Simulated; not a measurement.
## The vacancy V_F in LiF (Fm-3m) at charge +1

How does the lattice of LiF (Fm-3m) respond to V_F at charge +1, and which states lie at the filling edge? The model is a cell of 54 host atoms with 1 F taken out.

Calculated with an electronic-structure code; plane-wave PAW DFT, PBEsol and HSE06; relaxation and single points of a defect supercell at fixed charge in a uniform background.

## 1. The structure

The cell holds 53 atoms: 27 Li and 26 F. Cell: a = 8.499 Å, b = 8.499 Å, c = 8.499 Å, α = 60.0°, β = 60.0°, γ = 60.0°. It derives from LiF (space group Fm-3m). Nearest the centre at fractional (0.500, 0.500, 0.500): Li28 at 2.00 Å, Li32 at 2.00 Å, Li44 at 2.00 Å, Li34 at 2.00 Å, Li50 at 2.00 Å, Li46 at 2.00 Å, F12 at 2.83 Å, F16 at 2.83 Å. The cell carries charge +1.

As a file:

```xyz
53
Lattice="0.0000 6.0099 6.0099 6.0099 0.0000 6.0099 6.0099 6.0099 0.0000" Properties=species:S:1:pos:R:3 pbc="T T T"
Li    0.0000    0.0000    0.0000
F     2.0033    2.0033    2.0033
Li    2.0033    2.0033    0.0000
F     4.0066    4.0066    2.0033
Li    4.0066    4.0066    0.0000
F     6.0099    6.0099    2.0033
Li    2.0033    0.0000    2.0033
F     4.0066    2.0033    4.0066
Li    4.0066    2.0033    2.0033
F     6.0099    4.0066    4.0066
Li    6.0099    4.0066    2.0033
F     8.0132    6.0099    4.0066
Li    4.0066    0.0000    4.0066
F     6.0099    2.0033    6.0099
Li    6.0099    2.0033    4.0066
F     8.0132    4.0066    6.0099
Li    8.0132    4.0066    4.0066
F    10.0165    6.0099    6.0099
Li    0.0000    2.0033    2.0033
F     2.0033    4.0066    4.0066
Li    2.0033    4.0066    2.0033
F     4.0066    6.0099    4.0066
Li    4.0066    6.0099    2.0033
F     6.0099    8.0132    4.0066
Li    2.0033    2.0033    4.0066
F     4.0066    4.0066    6.0099
Li    4.0066    4.0066    4.0066
Li    6.0099    6.0099    4.0066
F     8.0132    8.0132    6.0099
Li    4.0066    2.0033    6.0099
F     6.0099    4.0066    8.0132
Li    6.0099    4.0066    6.0099
F     8.0132    6.0099    8.0132
Li    8.0132    6.0099    6.0099
F    10.0165    8.0132    8.0132
Li    0.0000    4.0066    4.0066
F     2.0033    6.0099    6.0099
Li    2.0033    6.0099    4.0066
F     4.0066    8.0132    6.0099
Li    4.0066    8.0132    4.0066
F     6.0099   10.0165    6.0099
Li    2.0033    4.0066    6.0099
F     4.0066    6.0099    8.0132
Li    4.0066    6.0099    6.0099
F     6.0099    8.0132    8.0132
Li    6.0099    8.0132    6.0099
F     8.0132   10.0165    8.0132
Li    4.0066    4.0066    8.0132
F     6.0099    6.0099   10.0165
Li    6.0099    6.0099    8.0132
F     8.0132    8.0132   10.0165
Li    8.0132    8.0132    8.0132
F    10.0165   10.0165   10.0165
```

The host's dielectric constants go in as inputs: 2.09 for the electrons alone, 9.46 with the ions, from a response run on this crystal (DFPT, PBEsol) at that run's own cell.

The cell's shortest repeat is 8.5 Å.

## 2. Geometry, PBEsol

Each atom starts 0.05 Å or so off its site in a random direction: a symmetric start keeps its symmetry, and would miss off-centre moves and Jahn–Teller distortions. Forces are taken at one point at (¼, ¼, ¼). The cell holds 1 electron fewer than the neutral one, with a uniform background that keeps it neutral on the whole.

File qp1.relax/input.yaml:

```yaml
crystal:
  lattice:
    - [0.0, 2.00329385, 2.00329385]
    - [2.00329385, 0.0, 2.00329385]
    - [2.00329385, 2.00329385, 0.0]
  atoms:
    - { symbol: Li, position: [0.0, 0.0, 0.0] }
    - { symbol: F, position: [0.5, 0.5, 0.5] }
  supercell: [3, 3, 3]
  defects: [{ vacancy: 27 }]
total_charge: 1
basis:
  ecutwfc: 420
  xc_grid: 2
hamiltonian:
  xc: pbesol
  pseudopotentials: { kind: paw, paw: { folder: soft_1 }, xc_functional: pbe }
kpoints:
  mp_grid: { grid: [1, 1, 1], shift: [0.25, 0.25, 0.25] }
scf:
  occupations: { method: fixed }
  max_iter: 60
output:
  forces: true
  charged_corrections:
    epsilon: 2.09
    static_epsilon: 9.46
    defect_position: [0.5, 0.5, 0.5]
relax:
  f_tol: 0.02
  max_steps: 60
  random_displacement: { amplitude: 0.05, seed: 1404 }
checkpoint:
  write: "../qp1.relax.run"
  compress: false
  write_wavefunctions: true
  write_every: 100000
```

Command:

```bash
dft run input.yaml --threads 4 --pin off --max-ram 14131MiB --backend cpu --events-out ev --progress --plain --runs-dir out
```

Numbers of over 12 decimals in the logs are rounded to 6 here.

What it wrote:

```text
[... repeated set-up lines and file paths are left out, and long positions are rounded to six places ...]
Engine: dft, aarch64-unknown-linux-gnu
Pseudopotentials: kind: paw
Pseudopotential: Li, paw, valence charge 3, recommended cutoff 420 eV (normal), soft_1/Li.paw
Pseudopotential: F, paw, valence charge 7, recommended cutoff 420 eV (normal), soft_1/F.paw
Functional definition: PBEsol
  exchange = pbesol_x
  correlation = pbesol_c
Crystal: 53 atoms, lattice volume = 434.138 Å³
Basis set: ecut = 420 eV, 8441 PW (Γ), exchange–correlation on 120×120×120 points (8 copies of the dense FFT grid, shifted against one another)
Bands: 184, of which v1, the nominal top of the filled ones, is band 131 counted from 1 (130 counted from 0)
Symmetry: 1 space group operations
k-points: 1
Non-local potential: Li, projectors of the file, l = 0: 3, l = 1: 2, l = 2: 1
Non-local potential: F, projectors of the file, l = 0: 2, l = 1: 2, l = 2: 1
PAW form: soft (Blöchl's): semilocal exchange-correlation on the pseudo side does not see the compensation charge
PAW frozen core: F, regenerated for the run's functional, and the local potential with it (the file was generated under x = pbe(κ = 0.804, μ = 0.219515), c = pbe(β = 0.066725))
PAW one-centre angular grid: Li, 110 points (default); XC on 64 Gauss nodes
PAW one-centre angular grid: F, 110 points (default); XC on 64 Gauss nodes
Initial density: superposition of atomic densities (chi_scale 0.1, normalization cell, long waves kept (reshape's long-wave potential 0.32 eV rms))
Initial wavefunctions: pseudopotential atomic-orbital guess
Functional: x = pbesol(κ = 0.804, μ = 0.123457), c = pbesol(β = 0.046)
SCF iter   1: F=—  HF=-26375.215589 eV  |F-HF|=—  |Δ(HF+E_count)|=         —  Δρ=6.18e-2  dr2=9.17e0  ethr=3.10e-3  ⟨swp⟩=4.0  Hψ=555  notcnv=0  defer=50
preconditioner: auto → Resta (q_TF=auto, 2.508 Å⁻¹)  ε∞=2.7  [insulator: Δε(μ)=4.722 eV  Ē_g=19.431 eV  n_scr=112 (ndim 8)  ℏωp=25.7 eV  f_vac=0.000  ε∞_Penn≈2.7]
SCF iter   2: F=—  HF=-26377.062866 eV  |F-HF|=—  |Δ(HF+E_count)|=    1.85e0  Δρ=3.45e-2  dr2=3.03e0  ethr=3.10e-3  ⟨swp⟩=2.0  Hψ=197  notcnv=0  defer=48
SCF iter   3: F=—  HF=-26378.024908 eV  |F-HF|=—  |Δ(HF+E_count)|=   9.62e-1  Δρ=1.71e-2  dr2=6.69e-1  ethr=1.16e-3  ⟨swp⟩=2.0  Hψ=219  notcnv=0  defer=51
SCF iter   4: F=—  HF=-26377.883342 eV  |F-HF|=—  |Δ(HF+E_count)|=   1.42e-1  Δρ=2.15e-3  dr2=1.60e-2  ethr=2.55e-4  ⟨swp⟩=2.0  Hψ=238  notcnv=0  defer=51
SCF iter   5: F=—  HF=-26377.901987 eV  |F-HF|=—  |Δ(HF+E_count)|=   1.86e-2  Δρ=8.14e-4  dr2=1.91e-3  ethr=6.12e-6  ⟨swp⟩=3.0  Hψ=270  notcnv=0  defer=51
SCF iter   6: F=—  HF=-26377.902601 eV  |F-HF|=—  |Δ(HF+E_count)|=   6.14e-4  Δρ=3.38e-4  dr2=4.07e-4  ethr=7.28e-7  ⟨swp⟩=2.0  Hψ=284  notcnv=0  defer=51
SCF iter   7: F=—  HF=-26377.902832 eV  |F-HF|=—  |Δ(HF+E_count)|=   2.31e-4  Δρ=8.18e-5  dr2=5.05e-5  ethr=1.55e-7  ⟨swp⟩=2.0  Hψ=231  notcnv=0  defer=51
SCF iter   8: F=-26377.902917 eV  HF=-26377.902914 eV  |F-HF|=2.34e-6  |Δ(HF+E_count)|=   8.24e-5  Δρ=3.04e-5  dr2=3.94e-6  ethr=3.82e-9  ⟨swp⟩=4.0  Hψ=453  notcnv=0
SCF 1 converged in 8 iterations: F = -26377.902917 eV  dr2 = 3.94e-6
  greatest PAW one-centre occupation: 1.000 electrons in one spin orbital (limit 2), on the Li atom at site 47 (counted from 0), in its partial waves of l = 0
relax step   1: F+E_penalty+E_count = -26377.90291665 eV  Δ(F+E_penalty+E_count) = +0.000e0 eV  max|allowed force component| = 1.669e0 eV/Å  Δτ_max = 0.0000 Å  (8 SCF iters, dr2 threshold 1.00e-5 eV, accepted)
[... the SCF cycles and remarks between the steps are left out from here to the last step ...]
relax step   2: F+E_penalty+E_count = -26379.09108870 eV  Δ(F+E_penalty+E_count) = -1.188e0 eV  max|allowed force component| = 6.217e-1 eV/Å  Δτ_max = 0.1678 Å  (6 SCF iters, dr2 threshold 1.00e-4 eV, accepted)
relax step   3: F+E_penalty+E_count = -26379.37852377 eV  Δ(F+E_penalty+E_count) = -2.874e-1 eV  max|allowed force component| = 3.338e-2 eV/Å  Δτ_max = 0.0743 Å  (6 SCF iters, dr2 threshold 2.42e-5 eV, accepted)
SCF iter   1: F=—  HF=-26379.379780 eV  |F-HF|=—  |Δ(HF+E_count)|=         —  Δρ=1.19e-3  dr2=2.61e-3  ethr=1.01e-5  ⟨swp⟩=5.0  Hψ=333  notcnv=0  defer=51
SCF iter   2: F=—  HF=-26379.380554 eV  |F-HF|=—  |Δ(HF+E_count)|=   7.75e-4  Δρ=6.25e-4  dr2=8.04e-4  ethr=9.95e-7  ⟨swp⟩=1.0  Hψ=192  notcnv=0  defer=51
SCF iter   3: F=—  HF=-26379.380871 eV  |F-HF|=—  |Δ(HF+E_count)|=   3.17e-4  Δρ=1.02e-4  dr2=2.74e-5  ethr=3.07e-7  ⟨swp⟩=2.0  Hψ=263  notcnv=0  defer=44
SCF iter   4: F=—  HF=-26379.381053 eV  |F-HF|=—  |Δ(HF+E_count)|=   1.82e-4  Δρ=3.52e-5  dr2=2.85e-6  ethr=1.05e-8  ⟨swp⟩=3.0  Hψ=242  notcnv=0  defer=44
SCF iter   5: F=—  HF=-26379.381055 eV  |F-HF|=—  |Δ(HF+E_count)|=   1.26e-6  Δρ=8.03e-6  dr2=1.89e-7  ethr=1.09e-9  ⟨swp⟩=2.0  Hψ=218  notcnv=0  defer=44
SCF iter   6: F=-26379.381055 eV  HF=-26379.381055 eV  |F-HF|=1.62e-8  |Δ(HF+E_count)|=   1.58e-7  Δρ=3.23e-6  dr2=2.64e-8  ethr=3.82e-11  ⟨swp⟩=3.0  Hψ=450  notcnv=0
SCF 4 converged in 6 iterations: F = -26379.381055 eV  dr2 = 2.64e-8
relax step   4: F+E_penalty+E_count = -26379.38105474 eV  Δ(F+E_penalty+E_count) = -2.531e-3 eV  max|allowed force component| = 2.591e-3 eV/Å  Δτ_max = 0.0124 Å  (6 SCF iters, accepted)
NSCF: frozen V_eff on 1 k-points
the search or the solves at the SCF's close may have found levels that the self-consistency loop had missed (the run counts none). By its estimate they hold under 1e-12 electrons; where the run keeps them, the occupations were computed again with them
the band table was solved once a step of the walk had ended and its energy, with any forces and stress, was formed, with the checks that follow a solve (908 applications of the Hamiltonian). They found nothing against the state; [...]
SCF converged after 6 iterations
Free energy (F): -26379.381055 eV
Harris-Foulkes:  -26379.381055 eV  (|F-HF|=1.62e-8)
Internal energy: -26379.381055 eV  (E = F + TS)
E sigma→0 (E₀):  -26379.381055 eV
Fermi energy:    0.831022 eV
--- Per-component energies (eV) ---
  E_band       = -3135.483182
  E_kinetic    = 5615.948081
  E_local      = -17574.179536  (includes V_loc(G=0)·N_el)
  E_nonlocal   = 1750.988755
  E_hartree    = 6148.475440
  E_xc         = -2233.980593
  E_vxc        = -2885.881836  (∫ρ·V_xc dr)
  E_paw        = -5765.345000  (= ΣΔE_a)
  E_vpaw       = -2339.328072  (= ΣTr[D̂ρ^β])
  E_aug_tail   = 0.025859  (compensation charges beyond the density's cutoff)
  E_ewald      = -14322.417570
  E_core_change = 1.103509  (= ΣΔE_core)
  E_smearing   = -0.000000  (= −TS)
  E_closure    = 0.000000  (closes the sum)
  E_deformation_potential = 15.574763  (in the stress; not in F)
  Σ components = -26379.381055   (vs F -26379.381055, Δ=0.00e0)
--- Forces (eV/Å), atoms counted from 1 ---
  atom   1  Li     0.00036245    -0.00018145    -0.00048676
  atom   2  F      0.00012937     0.00013925     0.00064541
  [... 7 atoms left out ...]
  atom  10  F     -0.00014719     0.00123495     0.00181440
  [... 1 atom left out ...]
  atom  12  F      0.00003428    -0.00011010     0.00000830
  [... 11 atoms left out ...]
  atom  24  F      0.00006145     0.00118803    -0.00123187
  [... 3 atoms left out ...]
  atom  28  Li    -0.00047555    -0.00150630    -0.00008005
  [... 2 atoms left out ...]
  atom  31  F     -0.00004857    -0.00093739     0.00061482
  atom  32  Li    -0.00204662    -0.00017362    -0.00070464
  [... 1 atom left out ...]
  atom  34  Li    -0.00021357     0.00210845     0.00124453
  [... 9 atoms left out ...]
  atom  44  Li    -0.00055580    -0.00223622    -0.00061158
  [... 1 atom left out ...]
  atom  46  Li     0.00259127     0.00060424     0.00181546
  [... 3 atoms left out ...]
  atom  50  Li     0.00160186     0.00138605    -0.00052056
  [... 3 atoms left out ...]
  max |Σ_I F_I| component: 5.74e-6 eV/Å
--- Charged-cell corrections in eV (Makov–Payne, q = +1.000 e, ε = 9.460) ---
  F (periodic)     = -26379.381055  (uncorrected; the corrections below are reported, never added to it)
  E_corr1          = +0.290309  (monopole, q²α_M/2εL)
  F Makov-Payne    = -26379.090745  (F + E_corr1; no measured alignment; for a localised charge, not one spread in a band: unchecked)
  no potential alignment in this run, which stands beside a crystal: run the host's input off dft write-host-input, and read the two finished runs by dft place-levels (neither reads a slab, a wire or a sheet, whose cell leaves a vacuum)
--- Band table (eV) ---
  k-point 0: bands = ["-39.4175", "-39.4076", "-39.4062", "-39.4060", [... 176 left out ...] "18.3214", "18.4623", "18.4623", "18.8238"]
--- Relaxed structure (4 steps of the walk, 4 accepted, 0 SCFs on fresh bases) ---
  F+E_penalty+E_count = -26379.38105474 eV   max|allowed force component| = 2.591e-3 eV/Å
  atoms:
    - { symbol: Li, position: [0.000297, -0.000591, 0.000922] }
    - { symbol: F, position: [0.166599, 0.165726, 0.167288] }
    [... 7 atoms left out ...]
    - { symbol: F, position: [0.173841, 0.499388, 0.500974] }
    [... 1 atom left out ...]
    - { symbol: F, position: [0.173744, 0.499393, 0.827449] }
    [... 11 atoms left out ...]
    - { symbol: F, position: [0.500263, 0.172941, 0.827373] }
    [... 3 atoms left out ...]
    - { symbol: Li, position: [0.317013, 0.316086, 0.684188] }
    [... 2 atoms left out ...]
    - { symbol: F, position: [0.500263, 0.825871, 0.174462] }
    - { symbol: Li, position: [0.316954, 0.682654, 0.317723] }
    [... 1 atom left out ...]
    - { symbol: Li, position: [0.316984, 0.682695, 0.684188] }
    [... 9 atoms left out ...]
    - { symbol: Li, position: [0.683500, 0.316104, 0.317731] }
    [... 1 atom left out ...]
    - { symbol: Li, position: [0.683535, 0.316122, 0.684173] }
    [... 3 atoms left out ...]
    - { symbol: Li, position: [0.683557, 0.682682, 0.317640] }
    [... 3 atoms left out ...]
```

Run time: 16 s. Hardware: 4 threads of Arm Neoverse V1, shared host; peak memory 0.77 GiB; 57 s of CPU time.

The steps of the relaxation:

```tsv
step	energy less that of the first step (eV)	largest force component (eV/Å)
1	0.0000	1.6693
2	-1.1882	0.6217
3	-1.4756	0.0334
4	-1.4781	0.0026
```

The atoms that moved most (Å, from the sites as typed, ahead of the random displacement, the mean shift of all atoms taken out):

```tsv
atom	dx	dy	dz	length
Li50	0.000	0.000	0.200	0.200
Li28	0.000	0.000	-0.200	0.200
Li34	0.200	0.000	0.000	0.200
Li32	0.000	-0.199	0.000	0.199
Li46	0.000	0.199	0.000	0.199
Li44	-0.199	0.000	0.000	0.199
F29	-0.042	-0.042	0.000	0.059
F33	-0.042	0.000	-0.042	0.059
```

The largest force component ends at 0.0026 eV/Å, within the tolerance of 0.02 eV/Å. The energy fell by 1.48 eV, counted from the randomly displaced start.

The atoms nearest to the centre after the run:

```tsv
atom	distance (Å)
Li32	2.196
Li44	2.201
Li50	2.201
Li34	2.205
Li28	2.205
Li46	2.210
F26	2.768
F31	2.768
F10	2.771
F16	2.771
F43	2.772
F33	2.774
F22	2.774
F45	2.778
F12	2.778
F39	2.779
```

[end of part 1 of 2]

[Logs are printed without paths, hosts, clocks, repeated set-up lines and the standing remarks that a program may print on its own settings, such as how far it seeks lower states.]

[Hosts, paths, dates, database ids (printed as entryN), source tags and the programs' standing remarks are cut or masked in the printed files.]

[A defect's name tells the site on which it was built; relaxed atoms can leave that site.]

[For some hosts the program warned that the k-mesh of the response run may be too coarse for force constants and the static dielectric constant; such warnings are not shown here.]
